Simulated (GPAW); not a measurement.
# Rutile TiO₂: fall of the electronic dielectric constant along z under a scissors shift

Density-functional calculations with the PBE functional give rutile too small a gap. A common remedy is to shift all empty bands up by a fixed energy Δ, the scissors correction. Anyone who takes a refractive index from such a calculation, for a rutile prism say, then needs to know how far the shift lowers the electronic dielectric constant. Two points of the unshifted spectrum are enough for an estimate. The first attempt below contains an error in the treatment of the matrix elements, which is found and corrected further on.

## The law and the data

A uniform field F along z, the tetragonal axis, adds the energy eFz to each electron. Second-order perturbation theory, with both spins counted and in Gaussian units, gives

ε(0) − 1 = (16πe²/N_kV) Σ |⟨c|z|v⟩|² / (E_c − E_v)

The sum runs over k points, filled bands v and empty bands c; N_k is the number of k points and V the cell volume. Local fields, the variation of the induced field within the cell, are neglected at first.

The approximation is to replace all transitions by one oscillator of energy E₀:

ε(E) − 1 = [ε(0) − 1] E₀² / (E₀² − E²)

| quantity | symbol | value | unit | origin |
| --- | --- | --- | --- | --- |
| origin of the cell | cell | measured (diffraction) | – | structure |
| k-point mesh of the calculation | k | 7×7×11 | – | setting of the run |
| Lorentzian broadening of the spectrum | η | 0.12 | eV | setting of the run |
| least direct gap on the mesh | E_g^dir | 1.906 | eV | computed [1] |
| scissors shift | Δ | 0.75 | eV | chosen condition |
| static ε₁, unshifted, without local fields | ε(0) | 7.9181 | – | computed [2] |
| photon energy below the edge | E_b | 0.944 | eV | chosen condition |
| ε₁ there, unshifted | ε(E_b) | 8.2568 | – | computed [2] |
| static ε₁, unshifted, with local fields (RPA) | ε_LF(0) | 7.737 | – | computed [2] |

[1] Computed: GPAW 26.7.0, DFT, PBE, plane-wave PAW (GPAW data sets), scalar-relativistic, bands on a dense mesh at fixed density.

[2] Computed: GPAW 26.7.0, DFT, PBE, plane-wave PAW (GPAW data sets), scalar-relativistic, linear-response TDDFT, optical limit.

The dielectric values are computed, not measured. Starting structures of one or more of the runs came from the Crystallography Open Database.

## The oscillator energy

The ratio of the susceptibilities at zero energy and at E_b is

q = [ε(0) − 1] / [ε(E_b) − 1] = (7.9181 − 1)/(8.2568 − 1) = 0.95333

The oscillator formula makes this ratio equal to 1 − E_b²/E₀², so

E₀ = E_b/√(1 − q) = 0.944 eV/√(1 − 0.95333) = 4.37 eV

All five figures of q are needed, because the small difference from one fixes the result. The ratio of the oscillator energies before and after the shift is

f = E₀/(E₀ + Δ) = 4.37/(4.37 + 0.75) = 0.8535

## A first value for the shifted constant

Optical matrix elements are often written with the momentum p along z:

|⟨c|z|v⟩|² = ħ²|⟨c|p|v⟩|² / [m²(E_c − E_v)²]

The sum then has the cube of the transition energy in its denominator. The scissors shift leaves the orbitals alone, so the momentum elements stay fixed and the susceptibility scales with f³:

ε_Δ(0) = 1 + (7.9181 − 1) × 0.8535³ = 5.301

## A bound that is broken

The original sum offers a check. Fixed orbitals also mean fixed elements of z, and each term is then multiplied by (E_c − E_v)/(E_c − E_v + Δ). This factor is smallest at the least direct gap. If all the strength sat there, the result would be

ε_min = 1 + (7.9181 − 1) × 1.906/(1.906 + 0.75) = 5.965

The first value lies below this bound, so the two forms disagree about the same shift.

The absorption spectrum ε₂ shows which is wrong. Its integral over energy is proportional to Σ|⟨c|z|v⟩|², which depends on the orbitals alone. A rigid shift must therefore move ε₂ up with its height kept, whereas the f³ rule lowers the height.

The momentum elements are indeed unchanged, but p/m is no longer the velocity. The scissors operator acts differently on filled and empty states, is therefore non-local, and does not commute with z. The velocity element becomes

⟨c|ż|v⟩ = (i/ħ)(E_c − E_v + Δ)⟨c|z|v⟩

It grows with the shifted energy, and its square cancels two of the three powers in the denominator. One power of f remains.

## The corrected values

Without local fields:

ε_Δ(0) = 1 + (7.9181 − 1) × 0.8535 = 6.905

With local fields, assuming the same factor:

ε_Δ,LF(0) = 1 + (7.737 − 1) × 0.8535 = 6.750

The refractive index for light polarised along z is the square root of this constant, so its relative fall is

−δn/n = 1 − √(6.750/7.737) = 6.6 %

| quantity | estimate | reference | unit | estimate less reference |
| --- | --- | --- | --- | --- |
| without local fields, against the sum over states with shifted bands | 6.905 | 7.015 (a) | – | −0.11 (−1.6 %) |
| with local fields, against the RPA calculation with shifted bands | 6.750 | 6.868 (a) | – | −0.12 (−1.7 %) |

(a) Full calculation, as in [2].

## What the comparison shows

The estimated fall is 1.013 without local fields and about 0.99 with them. The full calculations with shifted bands, at the same PBE level, give about 0.90 and 0.87. The constant itself is thus met within 2 %, but the fall, which was the question, is too large by about 12 % and 14 %.

The direction of the miss without local fields can be shown. Let u = 1/(E_c − E_v), and let ⟨ ⟩ be the average over transitions, weighted by their shares of ε(0) − 1. The exact factor obeys

⟨1/(1 + Δu)⟩ ≥ 1/(1 + Δ⟨u⟩)

because the function is convex. Dispersion at low photon energy gives 1/E₀² = ⟨u²⟩, which is at least ⟨u⟩². E₀ is therefore too low for this purpose, and a finite E_b lowers it further. Both inequalities make the estimate fall too far.

The size is reasonable too. A change of 1 % in E₀ changes f by about 0.15 %, so an effective energy rather more than a tenth higher would remove the miss. A spectrum that starts near 2 eV and extends over many eV can easily produce such a difference. The broadening alters E₀ only by terms of the order of (η/E₀)², which is itself less than a thousandth, and is too small to matter.

The common factor for local fields costs little more. It leaves a local-field reduction of 0.155, against about 0.15 in the full calculations.

For the real crystal the choice of Δ matters more than this miss. It is not a computed self-energy, and PBE gaps of such oxides are commonly too small by one eV or more. Since the fall goes as Δ/(E₀ + Δ), doubling Δ would raise it by roughly three quarters.

## Where the formula holds

- **Photon energy:** The result applies well below the absorption edge and above the lattice vibrations. At lower frequencies the ions follow the field, and rutile's soft polar mode along z adds a very large lattice part.
- **Shift:** One Δ must serve all bands, and it should be small against the main transition energies. Otherwise the full sum is needed, with separate quasiparticle energies if the correction varies between bands.
- **Coupling:** Electron-hole attraction is absent. It would raise the constant again, so the shifted value need not lie closer to experiment; the Bethe–Salpeter equation includes this effect.
- **Temperature:** The lattice is held rigid. On heating, thermal expansion and electron-phonon coupling change the transition energies and strengths.
- **Doping:** The crystal must be insulating. In reduced or doped rutile, free carriers or polarons add their own response.
- **Size:** The crystal must be bulk-like. In particles a few nanometres across, confinement and surfaces alter the spectrum, and the particle's shape alters the field inside.

Wall times in the study that this comes from, which may hold more runs than are used here (GPAW, PBE, TiO2, 6 atoms, cutoff 550 eV), all on 1 thread of Arm Neoverse V2, shared host:

| run | k-mesh | local-field cutoff | runs | wall time |
| --- | --- | --- | --- | --- |
| SCF | 5×5×8 | – | 1 | 44 s |
| states at fixed density | 7×7×11 | – | 1 | 2.8 min |
| dielectric function | 7×7×11 | 70 eV | 2 | 29 s each |

Each time is that of one step. Some steps read the files of earlier runs, which need not all be listed here.
